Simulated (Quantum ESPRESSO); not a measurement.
# Cl K-edge XANES of AgCl (Pm-3m), part 2 of 3

What does one-electron theory with a core hole give for the Cl K edge of AgCl (Pm-3m)?

Quantum ESPRESSO 7.5; X-ray absorption near-edge structure, plane-wave PAW PBEsol, one-electron final states by a Lanczos continued fraction.

So far. Step 2 (The field without a hole): On this mesh the highest filled and lowest empty levels lie 0.76 eV apart, but the smearing tails reach them, so the set-up went on as for a metal, with the excited electron kept in a neutral cell. Step 3 (Spectrum without a core hole, Cl atom 2): Main maxima below 24 eV (height): 3.3 eV (2.47), 6.8 eV (1.61), 8.3 eV (1.63), 10.4 eV (1.32), 21.0 eV (1.67) and 22.8 eV (1.60). A K edge sees empty p states on the absorber.

**6. The atom with a core hole**

Level of this step: all-electron atom with a core hole and its PAW potential, PBEsol, scalar-relativistic (Quantum ESPRESSO).

The final state has one core electron fewer, so a PAW data set is made for an atom with that hole.

Cl.pbesol-nl-kjpaw-1sch.ld1.in reads:

```
&input
   title='Cl', zed=17., rel=1, iswitch=3, dft='PBESOL',
   config='1s1 2s2 2p6 3s2 3p6 3d-1'
/
&inputp
   file_pseudopw='Cl.pbesol-nl-kjpaw-1sch.UPF', author='',
   lpaw=.true.,
   pseudotype=3,
   lloc=2,
   which_augfun='PSQ',
   rmatch_augfun_nc=.true.,
   nlcc=.true.,
   new_core_ps=.true.,
   rcore=1.3,
   tm=.true.,
   zval=8,
   lgipaw_reconstruction=.true., use_paw_as_gipaw=.true.
/
5
3S  1  0  2.00  0.00  1.20  1.30  0.0
3S  1  0  0.00  6.20  1.20  1.30  0.0
3P  2  1  6.00  0.00  1.30  1.60  0.0
3P  2  1  0.00  3.20  1.30  1.60  0.0
3D  3  2  0.00  1.50  1.10  1.10  0.0
```

Started as:

```bash
$ ld1.x < Cl.pbesol-nl-kjpaw-1sch.ld1.in > Cl.pbesol-nl-kjpaw-1sch.ld1.out
```

What it wrote:

```text
     [... banner and references ...]
PAW data will be used for GIPAW calculation
     --------------------------- All-electron run ----------------------------

     Cl
     scalar relativistic calculation

     atomic number is 17.00
     dft =PBESOL   lsd =0 sic =0 latt =0  beta=0.20 tr2=1.0E-14
     Exchange-correlation= PBESOL
                           (   1   4  10   8   0   0   0)
     mesh =1157 r(mesh) = 101.16842 a.u. xmin = -7.00 dx = 0.01250
     1 Ry =  13.60569312 eV, c = 137.03599908

     n l     nl                  e(Ry)          e(Ha)          e(eV)
     1 0     1S 1( 1.00)      -214.8373      -107.4187     -2923.0108
     2 0     2S 1( 2.00)       -20.9697       -10.4849      -285.3075
     2 1     2P 1( 6.00)       -16.9048        -8.4524      -230.0013
[...]
final scf error:  9.9E-15 reached in  22 iterations

     Etot =    -713.803486 Ry,    -356.901743 Ha,   -9711.791180 eV

     Ekin =     716.045379 Ry,     358.022689 Ha,    9742.293683 eV
     Encl =   -1745.460938 Ry,    -872.730469 Ha,  -23748.205875 eV
     Eh   =     361.818087 Ry,     180.909044 Ha,    4922.785864 eV
     Exc  =     -46.206014 Ry,     -23.103007 Ha,    -628.664852 eV

     normalization and overlap integrals

     s(1S/1S) =  1.000000  <r> =   0.0895  <r2> =    0.0107  r(max) =   0.0588
     s(1S/2S) = -0.001304
     s(1S/3S) = -0.000421
     s(2S/2S) =  1.000000  <r> =   0.4246  <r2> =    0.2139  r(max) =   0.3471
     s(2S/3S) = -0.000230
     s(2P/2P) =  1.000000  <r> =   0.3785  <r2> =    0.1778  r(max) =   0.2842
     s(2P/3P) = -0.000171
     s(3S/3S) =  1.000000  <r> =   1.4369  <r2> =    2.4055  r(max) =   1.1964
     s(3P/3P) =  1.000000  <r> =   1.6603  <r2> =    3.3259  r(max) =   1.2895

[...]
final scf error:  9.9E-15 reached in  22 iterations

     Etot =    -713.803486 Ry,    -356.901743 Ha,   -9711.791180 eV

     Ekin =     716.045379 Ry,     358.022689 Ha,    9742.293683 eV
     Encl =   -1745.460938 Ry,    -872.730469 Ha,  -23748.205875 eV
     Eh   =     361.818087 Ry,     180.909044 Ha,    4922.785864 eV
     Exc  =     -46.206014 Ry,     -23.103007 Ha,    -628.664852 eV

     normalization and overlap integrals

     s(1S/1S) =  1.000000  <r> =   0.0895  <r2> =    0.0107  r(max) =   0.0588
     s(1S/2S) = -0.001304
     s(1S/3S) = -0.000421
     s(2S/2S) =  1.000000  <r> =   0.4246  <r2> =    0.2139  r(max) =   0.3471
     s(2S/3S) = -0.000230
     s(2P/2P) =  1.000000  <r> =   0.3785  <r2> =    0.1778  r(max) =   0.2842
     s(2P/3P) = -0.000171
     s(3S/3S) =  1.000000  <r> =   1.4369  <r2> =    2.4055  r(max) =   1.1964
     s(3P/3P) =  1.000000  <r> =   1.6603  <r2> =    3.3259  r(max) =   1.2895

     ------------------------ End of All-electron run ------------------------

     ---------------------- Testing the pseudopotential ----------------------

     Cl
     scalar relativistic calculation

     atomic number is 17.00   valence charge is  8.00
     dft = SLA  PW   PSX  PSC   lsd =0 sic =0 latt =0  beta=0.20 tr2=1.0E-14
     mesh =1157 r(mesh) = 101.16842 xmin = -7.00 dx = 0.01250

     n l     nl             e AE (Ry)        e PS (Ry)    De AE-PS (Ry)
     1 0     3S   1( 2.00)       -1.69873       -1.69875        0.00002
     2 1     3P   1( 6.00)       -0.76032       -0.76033        0.00001

     eps = 7.9E-15  iter =  6

     Etot =    -713.803486 Ry,    -356.901743 Ha,   -9711.791180 eV
     Etotps =   -79.532717 Ry,     -39.766359 Ha,   -1082.097743 eV

     Ekin =      52.332043 Ry,      26.166022 Ha,     712.013720 eV
     Encl =    -121.946996 Ry,     -60.973498 Ha,   -1659.173402 eV
     Ehrt =      36.288244 Ry,      18.144122 Ha,     493.726706 eV
     Ecxc =     -46.206008 Ry,     -23.103004 Ha,    -628.664767 eV
     (Ecc =      -0.394436 Ry,      -0.197218 Ha,      -5.366578 eV)

     ---------------------- End of pseudopotential test ----------------------
```

Elapsed: 0.83 s, on 1 MPI rank of Intel Xeon 6975P-C (Granite Rapids), shared host; peak memory 0.12 GiB.

Removing the core electron and adding it to the valence shell costs the free atom 2825.6 eV.

**7. Supercell with XCH, Cl atom 2**

The holes are 5.9 Å apart. The excited electron is kept in the cell, where it fills the lowest empty states and screens the hole.

scf.in reads:

```
&control
   calculation='scf', prefix='x', pseudo_dir='../pp', outdir='tmp', tprnfor=.true.
/
&system
   ibrav=0, nat=8, ntyp=3, nbnd=45
   ecutwfc=51, ecutrho=290
   occupations='smearing', smearing='mv', degauss=0.015
/
&electrons
   conv_thr=8.0e-08, electron_maxstep=120
   mixing_beta=0.5
/
ATOMIC_SPECIES
Ag 1.0 Ag.pbesol-n-kjpaw.UPF
Cl0 1.0 Cl.pbesol-nl-kjpaw-1sch.UPF
Cl 1.0 Cl.pbesol-nl-kjpaw.UPF
CELL_PARAMETERS angstrom
  3.43397300 3.43397300 3.43397300
  -3.43397300 3.43397300 -3.43397300
  -3.43397300 -3.43397300 3.43397300
ATOMIC_POSITIONS crystal
Ag   0.00000000 0.00000000 0.00000000
Ag   0.00000000 0.50000000 0.50000000
Ag   0.50000000 0.00000000 0.50000000
Ag   0.50000000 0.50000000 0.00000000
Cl0  0.50000000 0.00000000 0.00000000
Cl   0.50000000 0.50000000 0.50000000
Cl   0.00000000 0.00000000 0.50000000
Cl   0.00000000 0.50000000 0.00000000
K_POINTS automatic
5 5 5 0 0 0
```

Started as:

```bash
$ OMP_NUM_THREADS=1 mpirun --oversubscribe --bind-to none -np 4 pw.x -nk 4 -in scf.in > scf.out
```

What it wrote:

```text
     [... banner and references ...]
[banner, memory and clock lines left out]
using ibrav=0 with symmetry is DISCOURAGED, use correct ibrav instead

     G-vector sticks info

     bravais-lattice index     =            0
     lattice parameter (alat)  =      11.2397  a.u.
     unit-cell volume          =    1093.0681 (a.u.)^3
     number of atoms/cell      =            8
     number of atomic types    =            3
     number of electrons       =        73.00
     number of Kohn-Sham states=           45
     kinetic-energy cutoff     =      51.0000  Ry
     charge density cutoff     =     290.0000  Ry
     scf convergence threshold =      8.0E-08
     mixing beta               =       0.5000
     number of iterations used =            8  plain     mixing
     Exchange-correlation= SLA  PW   PSX  PSC
                           (   1   4  10   8   0   0   0)

     celldm(1)=  11.239743  celldm(2)=   0.000000  celldm(3)=   0.000000
     celldm(4)=   0.000000  celldm(5)=   0.000000  celldm(6)=   0.000000

     crystal axes: (cart. coord. in units of alat)
               a(1) = (   0.577350   0.577350   0.577350 )
               a(2) = (  -0.577350   0.577350  -0.577350 )
               a(3) = (  -0.577350  -0.577350   0.577350 )

     reciprocal axes: (cart. coord. in units 2 pi/alat)
               b(1) = ( -0.000000  0.866025  0.866025 )
               b(2) = ( -0.866025  0.866025  0.000000 )
               b(3) = ( -0.866025 -0.000000  0.866025 )

     PseudoPot. #1 for Ag:     Pseudo is Projector augmented-wave + core cor, Zval = 11.0

     PseudoPot. #2 for Cl:     Pseudo is Projector augmented-wave + core cor, Zval =  8.0

[...]
iteration #  7     ecut=    51.00 Ry     beta= 0.50
     Davidson diagonalization with overlap
     ethr =  2.56E-09,  avg # of iterations =  3.1

     End of self-consistent calculation

          k =-0.0000 0.0000 0.0000 (  6699 PWs)   bands (ev):

   -12.2273  -7.7283  -7.1514  -7.1514   0.1898   0.1898   0.1898   3.0283
     3.0283   3.0283   3.8111   3.8111   4.0404   4.0404   4.0404   4.2333
     4.2333   4.2333   4.2408   4.4488   4.4488   4.4488   4.4889   4.4889
     4.5174   4.5174   4.5174   4.7884   4.7884   4.7884   5.0987   5.0987
     5.0987   5.5153   5.5153   5.5153   6.6753   9.1672   9.1672   9.1672
    14.4428  14.4428  14.4429  15.3512  15.3512

     [... bands of 9 further k-points ...]

     the Fermi energy is     9.2501 ev

!    total energy              =   -1714.12172185 Ry
     total all-electron energy =    -45987.553230 Ry
     estimated scf accuracy    <       0.00000003 Ry
     smearing contrib. (-TS)   =      -0.00112348 Ry
     internal energy E=F+TS    =   -1714.12059837 Ry

     The total energy is F=E-TS. E is the sum of the following terms:
     one-electron contribution =     -32.23344920 Ry
     hartree contribution      =      89.58597963 Ry
     xc contribution           =    -116.71603865 Ry
     ewald contribution        =    -382.56071858 Ry
     one-center paw contrib.   =   -1272.19637156 Ry

     convergence has been achieved in   7 iterations

     Forces acting on atoms (cartesian axes, Ry/au):

     atom    1 type  1   force =     0.00000000   -0.00000000    0.00000000
     atom    2 type  1   force =    -0.00000000    0.00000000    0.00000000
     atom    3 type  1   force =     0.00000000   -0.00000000    0.00000000
[...]
atom    7 type  3   force =     0.00000000   -0.00000000   -0.00000000
     atom    8 type  3   force =    -0.00000000   -0.00000000    0.00000000

     Total force =     0.000000     Total SCF correction =     0.000000

     XML data file, charge density, pseudopotentials, collected wavefunctions
```

Wall time 16 s (4 MPI ranks); peak memory 0.22 GiB.

Energy with the hole: -625692.537 eV, cores included.

**8. Spectrum with XCH, Cl atom 2**

The Lanczos recursion gives the spectrum without computing empty bands; each polarisation needs a run of its own on the full k mesh. xe0 is set between filled and empty states, and states below it are cut, here at the Fermi level, which holds the excited electron. The file of filecore holds the core orbital, taken from the hole-free data set.

xspectra.in reads:

```
&input_xspectra
   calculation='xanes_dipole', edge='K'
   prefix='x', outdir='tmp', xiabs=2, xe0=9.2501
   xonly_plot=.false., x_save_file='xanes.sav'
   xniter=3000, xcheck_conv=20, xerror=0.005
   xcoordcrys=.false., xepsilon(1)=1, xepsilon(2)=0, xepsilon(3)=0
/
&plot
   xnepoint=413, xemin=-10, xemax=45, terminator=.true., cut_occ_states=.true.
   xgamma=0.4
/
&pseudos
   filecore='../Cl.wfc'
/
&cut_occ
   cut_desmooth=0.1, cut_stepl=0.05, cut_stepu=0.05, cut_ierror=1e-5
/
6 6 6 0 0 0
```

Started as:

```bash
$ OMP_NUM_THREADS=1 mpirun --oversubscribe --bind-to none -np 4 xspectra.x -nk 4 -in xspectra.in > xspectra.out
```

What it wrote:

```text
     [... banner and references ...]
Reading input_file

     calculation: xanes_dipole

     xepsilon  [cartesian coordinates]:   1.000000   0.000000   0.000000

     xonly_plot: FALSE
        => complete calculation: Lanczos + spectrum plot

     filecore (core-wavefunction file): ../Cl.wfc

     main plot parameters:
        cut_occ_states: TRUE
        gamma_mode:  constant
        -> using xgamma [eV]:  0.40
        xemin [eV]: -10.00
        xemax [eV]:  45.00
        xnepoint:  413
        xe0 [eV]:   9.250100 (energy zero read in input file)

     WARNING: variable ef_r is obsolete

                      Reading SCF save directory: x.save

     tmp/x.save/

     Exchange-correlation= PBESOL
                           (   1   4  10   8   0   0   0)

     G-vector sticks info

                           Getting the Fermi energy

     From SCF save directory:
        ehomo [eV]:    9.5587 (highest occupied level)
        elumo [eV]:    9.6953 (lowest occupied level)
        ef    [eV]:    9.5587

     -> ef (in eV) will be written in x_save_file

                           Energy zero of the spectrum

     -> ef will NOT be used as energy zero of the spectrum
       (because xe0 read in input file)

     G-vector sticks info

     bravais-lattice index     =            0
     lattice parameter (alat)  =      11.2397  a.u.
     unit-cell volume          =    1093.0681 (a.u.)^3
     number of atoms/cell      =            8
     number of atomic types    =            3
     number of electrons       =        73.00
     number of Kohn-Sham states=           45
     kinetic-energy cutoff     =      51.0000  Ry
     charge density cutoff     =     290.0000  Ry
     Exchange-correlation= PBESOL
                           (   1   4  10   8   0   0   0)

     celldm(1)=  11.239743  celldm(2)=   0.000000  celldm(3)=   0.000000
     celldm(4)=   0.000000  celldm(5)=   0.000000  celldm(6)=   0.000000

     crystal axes: (cart. coord. in units of alat)
               a(1) = (   0.577350   0.577350   0.577350 )
               a(2) = (  -0.577350   0.577350  -0.577350 )
               a(3) = (  -0.577350  -0.577350   0.577350 )

     reciprocal axes: (cart. coord. in units 2 pi/alat)
               b(1) = ( -0.000000  0.866025  0.866025 )
               b(2) = ( -0.866025  0.866025  0.000000 )
               b(3) = ( -0.866025 -0.000000  0.866025 )

     PseudoPot. #1 for Ag:     Pseudo is Projector augmented-wave + core cor, Zval = 11.0

     PseudoPot. #2 for Cl:     Pseudo is Projector augmented-wave + core cor, Zval =  8.0

     PseudoPot. #3 for Cl:     Pseudo is Projector augmented-wave + core cor, Zval =  7.0

     atomic species   valence    mass     pseudopotential
     Ag               11.00     1.00000     Ag( 1.00)
     Cl0               8.00     1.00000     Cl( 1.00)
     Cl                7.00     1.00000     Cl( 1.00)

     48 Sym. Ops., with inversion, found

   Cartesian axes

     site n.     atom                  positions (alat units)
         1        Ag     tau(   1) = (   0.0000000   0.0000000   0.0000000  )
         2        Ag     tau(   2) = (  -0.5773503   0.0000000   0.0000000  )
         3        Ag     tau(   3) = (   0.0000000   0.0000000   0.5773503  )
         4        Ag     tau(   4) = (   0.0000000   0.5773503   0.0000000  )
         5        Cl0    tau(   5) = (   0.2886751   0.2886751   0.2886751  )
         6        Cl     tau(   6) = (  -0.2886751   0.2886751   0.2886751  )
         7        Cl     tau(   7) = (  -0.2886751  -0.2886751   0.2886751  )
         8        Cl     tau(   8) = (  -0.2886751   0.2886751  -0.2886751  )

     number of k points=   216  Marzari-Vanderbilt smearing, width (Ry)=  0.0150

     Number of k-points >= 100: set verbosity='high' to print them.

     Dense  grid:    91071 G-vectors     FFT dimensions: (  64,  64,  64)

     Smooth grid:    53933 G-vectors     FFT dimensions: (  54,  54,  54)

     The potential is recalculated from file :
     tmp/x.save/charge-density

     Starting wfcs are   52 atomic wfcs
     Checking if some PAW data can be deallocated...

               Reading core wavefunction file for the absorbing atom

     ../Cl.wfc successfully read

                              Attributing the PAW radii
                     for the absorbing atom [units: Bohr radius]

        PAW proj 1: r_paw(l= 0)= 1.95  (1.5*r_cut)
        PAW proj 2: r_paw(l= 0)= 1.95  (1.5*r_cut)
        PAW proj 3: r_paw(l= 1)= 2.40  (1.5*r_cut)
        PAW proj 4: r_paw(l= 1)= 2.40  (1.5*r_cut)

        NB: The calculation will not necessary use all these r_paw values.
            - For a edge in the electric-dipole approximation,
              only the r_paw(l=1) values are used.
            - For a K edge in the electric-quadrupole approximation,
              only the r_paw(l=2) values are used.

            - For a L2 or L3 edge in the electric-quadrupole approximation,

              all projectors (s, p and d) are used.

                          Starting XANES calculation
                     in the electric dipole approximation

     Method of calculation based on the Lanczos recursion algorithm
        - STEP 1: Construction of a kpoint-dependent Lanczos basis,
          in which the Hamiltonian is tridiagonal (each 'iter'
          corresponds to the calculation of one more Lanczos vector)
        - STEP 2: Calculation of the cross-section as a continued fraction
          averaged over the k-points.

     ... Begin STEP 1 ...

        Radial transition matrix element(s) used in the calculation of the
        initial vector of the Lanczos basis (|tilde{phi}_abs> normalized)
        | For PAW proj. (l=1) #1: radial matrix element =   0.019000694
        | For PAW proj. (l=1) #2: radial matrix element =   0.026159025

NB: the    54 k-point are not all listed below because npool=  4
        |-------------------------------------------------------------
        ! k-point #     1:  (-0.0000,  0.0000,  0.0000),  0.0093,   1
        |-------------------------------------------------------------
 okvan= T
        |   Norm of the initial Lanczos vector: 0.17897236E-01
        |   Estimated error at iter     20:   1.00605066
        |   Estimated error at iter     40:   0.34817747
        |   Estimated error at iter     60:   0.26051709
        |   Estimated error at iter     80:   0.08542120
        |   Estimated error at iter    100:   0.04256299
        !   => CONVERGED at iter    120 with error=  0.00004852
        |-------------------------------------------------------------
        ! k-point #     2:  (-0.1443, -0.0000,  0.1443),  0.0093,   1
        |-------------------------------------------------------------
 okvan= T
        |   Norm of the initial Lanczos vector: 0.17898567E-01
[...]
!   => CONVERGED at iter    320 with error=  0.00294240
        |-------------------------------------------------------------
     [... 51 further k-points ...]
        ! k-point #    54:  (-1.0104,  0.4330,  0.8660),  0.0093,   1
        |-------------------------------------------------------------
 okvan= T
        |   Norm of the initial Lanczos vector: 0.17898054E-01
[...]
|   Estimated error at iter    320:   0.01429959
        |   Estimated error at iter    340:   0.00589640
        |   Estimated error at iter    360:   0.00797091
        !   => CONVERGED at iter    380 with error=  0.00179938

     Results of STEP 1 successfully written in x_save_file
     x_save_file name:
     ->  xanes.sav
     x_save_file version:  2

     ... End STEP 1 ...

     ... Begin STEP 2 ...

     The spectrum is calculated using the following parameters:
        xe0 [eV]:    9.2501
        the occupied states are elimintate from the spectrum
        xemin [eV]: -10.00
        xemax [eV]:  45.00
        xnepoint:  413
        constant broadening parameter [eV]:    0.400
        Core level energy [eV]:  -2822.
         (from electron binding energy of neutral atoms in X-ray data booklet)

     Cross-section successfully written in xanes.dat

     ... End STEP 2 ...

                                END JOB XSpectra
```

Wall time 76 s (4 MPI ranks); peak memory 0.15 GiB.

[end of part 2 of 3]

[Banner, clock and machine lines of the logs are left out without a mark of their own.]

[Logs are printed without paths, hosts, clocks, repeated set-up lines and the standing remarks that a program may print on its own settings, such as how far it seeks lower states.]

[Hosts, paths, dates, database ids (printed as entryN), source tags and the programs' standing remarks are cut or masked in the printed files.]

[Lists of maxima count a maximum above −3 eV only where it reaches 4 % of the highest in the window and stands out from its surroundings by 2 % of it (1.5 % where it reaches 55 %); shoulders and weaker maxima are passed over, and of the rest the first, up to two pre-edge ones and the few strongest are named.]
